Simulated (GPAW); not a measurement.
# HfS2: optical spectrum from first principles

Wanted: where HfS2 starts to absorb, how strongly, and its refractive index.

Method: DFT, PBE, plane-wave PAW (GPAW data sets), scalar-relativistic, RPA, optical limit, in GPAW 26.7.0.

## Step 1: The structure

The structure is trigonal, space group P-3m1 (No. 164). The conventional cell has a = 3.640 Å, b = 3.640 Å, c = 6.056 Å, α = 90.00°, β = 90.00°, γ = 120.00°. Hf has 6 S at 2.54 Å nearest. Nearest to S lie 3 Hf at 2.54 Å. Farther neighbours and most contacts between anions are not listed.

## Step 2: Ground state

The self-consistent density comes first; it also tells whether there is a gap, which decides the occupations and the need for a Drude term.

This step: DFT, PBE, plane-wave PAW (GPAW data sets), scalar-relativistic, ground state (GPAW 26.7.0).

File gs.py:

```python
from ase import Atoms
from ase.dft.bandgap import bandgap
from gpaw import GPAW, PW, FermiDirac

atoms = Atoms(['Hf', 'S', 'S'],
              cell=[[3.639664179986, 0.000000000000, 0.000000000000],
                    [-1.819832089993, 3.152041641112, 0.000000000000],
                    [0.000000000000, 0.000000000000, 6.055562470000]],
              scaled_positions=[[0.000000000000, 0.000000000000, 0.000000000000],
                                [0.333333333333, 0.666666666667, 0.236047950000],
                                [0.666666666667, 0.333333333333, 0.763952050000]],
              pbc=[True, True, True])
atoms.calc = GPAW(mode=PW(500), xc='PBE', kpts={'size': (7, 7, 4), 'gamma': True},
                  occupations=FermiDirac(0.05), maxiter=150, txt='gs.txt')
print('energy (eV)', atoms.get_potential_energy())
print('Fermi level (eV)', atoms.calc.get_fermi_level())
print('valence electrons', atoms.calc.get_number_of_electrons())
print('gap (eV)', bandgap(atoms.calc, output=None)[0])
print('direct gap (eV)', bandgap(atoms.calc, direct=True, output=None)[0])
atoms.calc.write('gs.gpw')
```

Command:

```bash
OMP_NUM_THREADS=1 python gs.py
```

Numbers of over 12 decimals in the logs are rounded to 6 here.

Output:

```text
__  _  _
 | _ |_)|_||  |
 |__||  | ||/\| - 26.7.0

Versions:
  Python: 3.12.14
  ASE:    3.29.0
  Numpy:  2.5.5
  Scipy:  1.18.1
  Libxc:  7.0.0

Input parameters:
  mode=PW(ecut=500.0),
  kpts=MonkhorstPack(size=(7, 7, 4), gamma=True),
  maxiter=150,
  occupations=Occupations(name='fermi-dirac', width=0.05, fixmagmom=False),
  xc=XC(name='PBE')

Diagonalizing LCAO Hamiltonian
Converting LCAO to pw mode

            S

        S

       Hf

Atoms  # Å, Bohr magnetons
|   | symbol |         x |        y |        z |    initial magnetic moments |
| 0 |     Hf |  0.000000 | 0.000000 | 0.000000 | ( 0.0000,  0.0000,  0.0000) |
| 1 |      S | -0.000000 | 2.101361 | 1.429403 | ( 0.0000,  0.0000,  0.0000) |
| 2 |      S |  1.819832 | 1.050681 | 4.626159 | ( 0.0000,  0.0000,  0.0000) |

Unit cell  # Å
| periodic |         x |        y |        z |  lengths |     angles |
|      yes |  3.639664 | 0.000000 | 0.000000 | 3.639664 |  90.000000 |
|      yes | -1.819832 | 3.152042 | 0.000000 | 3.639664 |  90.000000 |
|      yes |  0.000000 | 0.000000 | 6.055562 | 6.055562 | 120.000000 |

Number of symmetries: 12
Symmetry operations  # r_c * U_cc + t_c -> r_c
|    | kind |            matrix            |
|  0 |  σ   |  1, 1, 0,  0,-1, 0,  0, 0, 1 |
|  1 |  S6  |  1, 1, 0, -1, 0, 0,  0, 0,-1 |
|  2 |  E   |  1, 0, 0,  0, 1, 0,  0, 0, 1 |
|  3 |  C2  |  1, 0, 0, -1,-1, 0,  0, 0,-1 |
|  4 |  C2  |  0, 1, 0,  1, 0, 0,  0, 0,-1 |
|  5 |  C3  |  0, 1, 0, -1,-1, 0,  0, 0, 1 |
|  6 |  S6  |  0,-1, 0,  1, 1, 0,  0, 0,-1 |
|  7 |  σ   |  0,-1, 0, -1, 0, 0,  0, 0, 1 |
|  8 |  σ   | -1, 0, 0,  1, 1, 0,  0, 0, 1 |
|  9 |  i   | -1, 0, 0,  0,-1, 0,  0, 0,-1 |
| 10 |  C3  | -1,-1, 0,  1, 0, 0,  0, 0, 1 |
| 11 |  C2  | -1,-1, 0,  0, 1, 0,  0, 0,-1 |

BZ-sampling:
  Number of BZ points: 196
  Number of IBZ points: 28

  Monkhorst-Pack size: [7, 7, 4]
  Monkhorst-Pack shift: [0.0, 0.0, 0.125]

K-points  # in reciprocal-cell coordinates
|     |                                coordinates |     weight |
|   0 | (  0.00000000,   0.00000000,   0.00000000) | 0.00510204 |
|   1 | (  0.00000000,   0.00000000,   0.25000000) | 0.01020408 |
|   2 | (  0.00000000,   0.00000000,   0.50000000) | 0.00510204 |
|   3 | (  0.14285714,   0.00000000,  -0.25000000) | 0.03061224 |
|   4 | (  0.14285714,   0.00000000,   0.00000000) | 0.03061224 |
|   5 | (  0.14285714,   0.00000000,   0.25000000) | 0.03061224 |
|   6 | (  0.14285714,   0.00000000,   0.50000000) | 0.03061224 |
|   7 | (  0.28571429,  -0.14285714,   0.00000000) | 0.03061224 |
|   8 | (  0.28571429,  -0.14285714,   0.25000000) | 0.06122449 |
|   9 | (  0.28571429,  -0.14285714,   0.50000000) | 0.03061224 |
| ... |                                            |            |
|  27 | (  0.42857143,   0.42857143,   0.50000000) | 0.03061224 |

Plane wave coefficients: 1798
Cutoff: 500.0 eV

Spin-components: 1 (collinear spins)
Bands:           19
Projectors:      16
Spin-degeneracy: 2
Datatype:        complex128

Parallelization:
  kpt:    1
  domain: 1
  band:   1

Density:
  Valence electrons: 24.0
  Components: 1
  Grid points: [20 20 32]
  Charge: 0.0  # |e|

Potential:
  Grid points: [20 20 32]

species:
  Hf:
    name:    Hafnium
    id:
    Z:       72.0
    valence: 12
    core:    60
    charge:  0.0  # [|e|]
    compensation charges:
      type: gauss
      rc: 0.41  # [Å]
      lmax: 2
    cutoffs:
      filter: 2.36  # [Å]
      core: 4.02  # [Å]
    projectors
    | kind |    occ | energy [eV] | rcut [Å] |
    |   5s |  2.000 |     -66.831 |    1.397 |
    |   6s |  2.000 |      -5.097 |    1.397 |
    |   5p |  6.000 |     -35.599 |    1.307 |
    |   6p |  0.000 |      -1.401 |    1.307 |
    |   5d |  2.000 |      -2.699 |    1.334 |
    |    d |        |      24.513 |    1.334 |

    Using partial waves for Hf as LCAO basis

  S:
    name:    Sulfur
    id:
    Z:       16.0
    valence: 6
    core:    10
    charge:  0.0  # [|e|]
    compensation charges:
      type: gauss
      rc: 0.24  # [Å]
      lmax: 2
    cutoffs:
      filter: 1.77  # [Å]
      core: 1.66  # [Å]
    projectors
    | kind |    occ | energy [eV] | rcut [Å] |
    |   3s |  2.000 |     -17.254 |    0.974 |
    |   3p |  4.000 |      -7.008 |    0.979 |
    |    s |        |       9.957 |    0.974 |
    |    p |        |      20.203 |    0.979 |
    |    d |        |       0.000 |    0.900 |

    Using partial waves for S as LCAO basis

Reference energy: -431601.355070  # eV

eigensolver:
  PPCG
  Converge bands: occupied
  niter=2

density mixing:
  MSR1-Mixer
  Pratt-step length: 0.05
  Maximum mixing coefficient: 0.75
  Old densities: 10
  SVD Regularization: 0.005
  Good broyden scale: 1.0
  Trust region scale: 1.0
  Backstep threshold: 4.0
  History deletion threshold: 6.0
  Fourier metric: weight=20.0, sigma=0.015

occupation numbers:
  Fermi-Dirac:
    width: 0.0500  # eV

poisson solver:
  ecut: 4000.0  # eV

xc functional:
  name: PBE with 2 nearest neighbor stencil

convergence criteria:
- Maximum [total energy] change in last 3 cyles: 0.0005 eV / valence electron
- Maximum integral of absolute [dens]ity change: 0.0001 electrons / valence electron
- Maximum integral of absolute [eigenst]ate change: 4e-08 eV^2 / valence electron
maximum number of iterations: 150

SCF iterations
|iter     |      energy | eigst |  dens |
|iter:   1||  -21.229461 | -0.04 |       |
|iter:   2||  -21.044699 | -1.72 | -1.01 |
|iter:   3||  -20.415818 | -1.06 | -1.06 |
|iter:   4||  -20.415795 | -2.25 | -1.57 |
|iter:   5||  -20.414778c| -3.04 | -1.84 |
|iter:   6||  -20.413995c| -3.45 | -2.09 |
|iter:   7||  -20.414012c| -5.13 | -3.30 |
|iter:   8||  -20.414015c| -6.37 | -3.70 |
|iter:   9||  -20.414015c| -7.73c| -4.62c|

Converged in 9 steps
SCF loop duration: 9.340 s (1.038 s/step)
Energy contributions relative to reference atoms: (reference = -431601.355070)

Energy contributions:
  Kinetic:          22.235029
  Coulomb:         -24.568803
  Zero:             -0.269622
  External:          0.000000
  Xc:              -17.810618
  Entropy:          -0.000001
  Spinorbit:         0.000000
  ----------------------------
  Free energy:     -20.414015
  Extrapolated:    -20.414015

dipole moment: (-6.613667, -11.455207, -22.007236)  # |e|*Ang

Fermi level: 5.425
Eigenvalues  # (at kpt = [0.000, 0.000, 0.000])
| band index |      eig [eV] | occ [0-2] |
|          0 |       -57.055 |     2.000 |
|        ... |               |           |
|          4 |        -8.170 |     2.000 |
|          5 |        -6.526 |     2.000 |
|          6 |         0.288 |     2.000 |
|          7 |         2.074 |     2.000 |
|          8 |         2.074 |     2.000 |
|          9 |         4.755 |     2.000 |
|         10 |         4.778 |     2.000 |
|         11 |         4.778 |     2.000 |
|         12 |         6.837 |     0.000 |
|         13 |         6.837 |     0.000 |
|         14 |         7.523 |     0.000 |
|         15 |        10.361 |     0.000 |
|         16 |        10.393 |     0.000 |
|         17 |        10.393 |     0.000 |
|         18 |        10.717 |     0.000 |

Gap: 1.240 eV
Transition (v -> c):
  (s=0, k=4, n=11, [0.14, 0.00, 0.00]) -> (s=0, k=21, n=12, [0.43, 0.00, 0.50])
Direct/indirect transitions are different
Direct gap: 1.923 eV
Transition at: (s=0, k=10, n=11, [0.29, 0.00, -0.25])

--- standard output ---
energy (eV) -20.414015
Fermi level (eV) 5.424705
valence electrons 24.0
gap (eV) 1.240293
direct gap (eV) 1.922978
```

It took 11 s on 1 thread of Arm Neoverse V2, shared host; peak memory 0.16 GiB.

This step gave:

```
energy                 : -20.41 eV
Fermi energy           : 5.425 eV
gap on the k-mesh      : 1.240 eV
direct gap on the mesh : 1.923 eV
electrons              : 24
```

There is a gap, 1.24 eV on this mesh (points off the mesh can give less), so no carriers' term is needed.

## Step 3: Bands for the response

The response needs many more empty bands than the density does.

This step: DFT, PBE, plane-wave PAW (GPAW data sets), scalar-relativistic, bands at fixed density (GPAW 26.7.0).

File nscf.py:

```python
from ase.dft.bandgap import bandgap
from gpaw import GPAW, FermiDirac

calc = GPAW('gs.gpw').fixed_density(kpts={'size': (10, 10, 5), 'gamma': True}, nbands=52, convergence={'bands': 46},
                                    occupations=FermiDirac(0.001), txt='nscf.txt')
print('gap (eV)', bandgap(calc, output=None)[0])
print('direct gap (eV)', bandgap(calc, direct=True, output=None)[0])
print('top band over the Fermi level (eV)', min(calc.get_eigenvalues(kpt=k)[45] for k in range(len(calc.get_ibz_k_points()))) - calc.get_fermi_level())
calc.write('full.gpw', mode='all')
```

Command:

```bash
OMP_NUM_THREADS=1 python nscf.py
```

Output:

```text
Diagonalizing LCAO Hamiltonian
Converting LCAO to pw mode
convergence criteria:
- Maximum integral of absolute [eigenst]ate change: 4e-08 eV^2 / valence electron
maximum number of iterations: 150

SCF iterations
|iter     |      energy | eigst |  dens |
|iter:   1||             | +3.56 |       |
|iter:   2||             | +2.25 |       |
|iter:   3||             | +1.28 |       |
|iter:   4||             | +0.15 |       |
|iter:   5||             | -0.79 |       |
|iter:   6||             | -1.84 |       |
|iter:   7||             | -2.72 |       |
|iter:   8||             | -3.74 |       |
|iter:   9||             | -4.60 |       |
|iter:  10||             | -5.53 |       |
|iter:  11||             | -6.26 |       |
|iter:  12||             | -6.94 |       |
|iter:  13||             | -7.47c|       |
SCF steps: 13
  __  _  _
 | _ |_)|_||  |
 |__||  | ||/\| - 26.7.0

Versions:
  Python: 3.12.14
  ASE:    3.29.0
  Numpy:  2.5.5
  Scipy:  1.18.1
  Libxc:  7.0.0

Input parameters:
  mode=PW(ecut=500.0),
  convergence={'bands': 46},
  gpts=array([20, 20, 32]),
  kpts=MonkhorstPack(size=(10, 10, 5), gamma=True),
  maxiter=150,
  nbands=52,
  occupations=Occupations(name='fermi-dirac', width=0.001, fixmagmom=False),
  parallel={},
  xc=XC(name='PBE')

--- standard output ---
gap (eV) 1.213942
direct gap (eV) 1.956103
top band over the Fermi level (eV) 27.564679
```

Elapsed: 75 s, on 1 thread; peak memory 0.26 GiB.

Numbers from this step:

- gap on the k-mesh: 1.214 eV
- direct gap on the mesh: 1.956 eV

[end of part 1 of 2]

[Machine, clock and banner lines and Python warnings are left out of the logs.]

[Logs are printed without paths, hosts, clocks, repeated set-up lines and the standing remarks that a program may print on its own settings, such as how far it seeks lower states.]

[Hosts, paths, dates, database ids (printed as entryN), source tags and the programs' standing remarks are cut or masked in the printed files.]
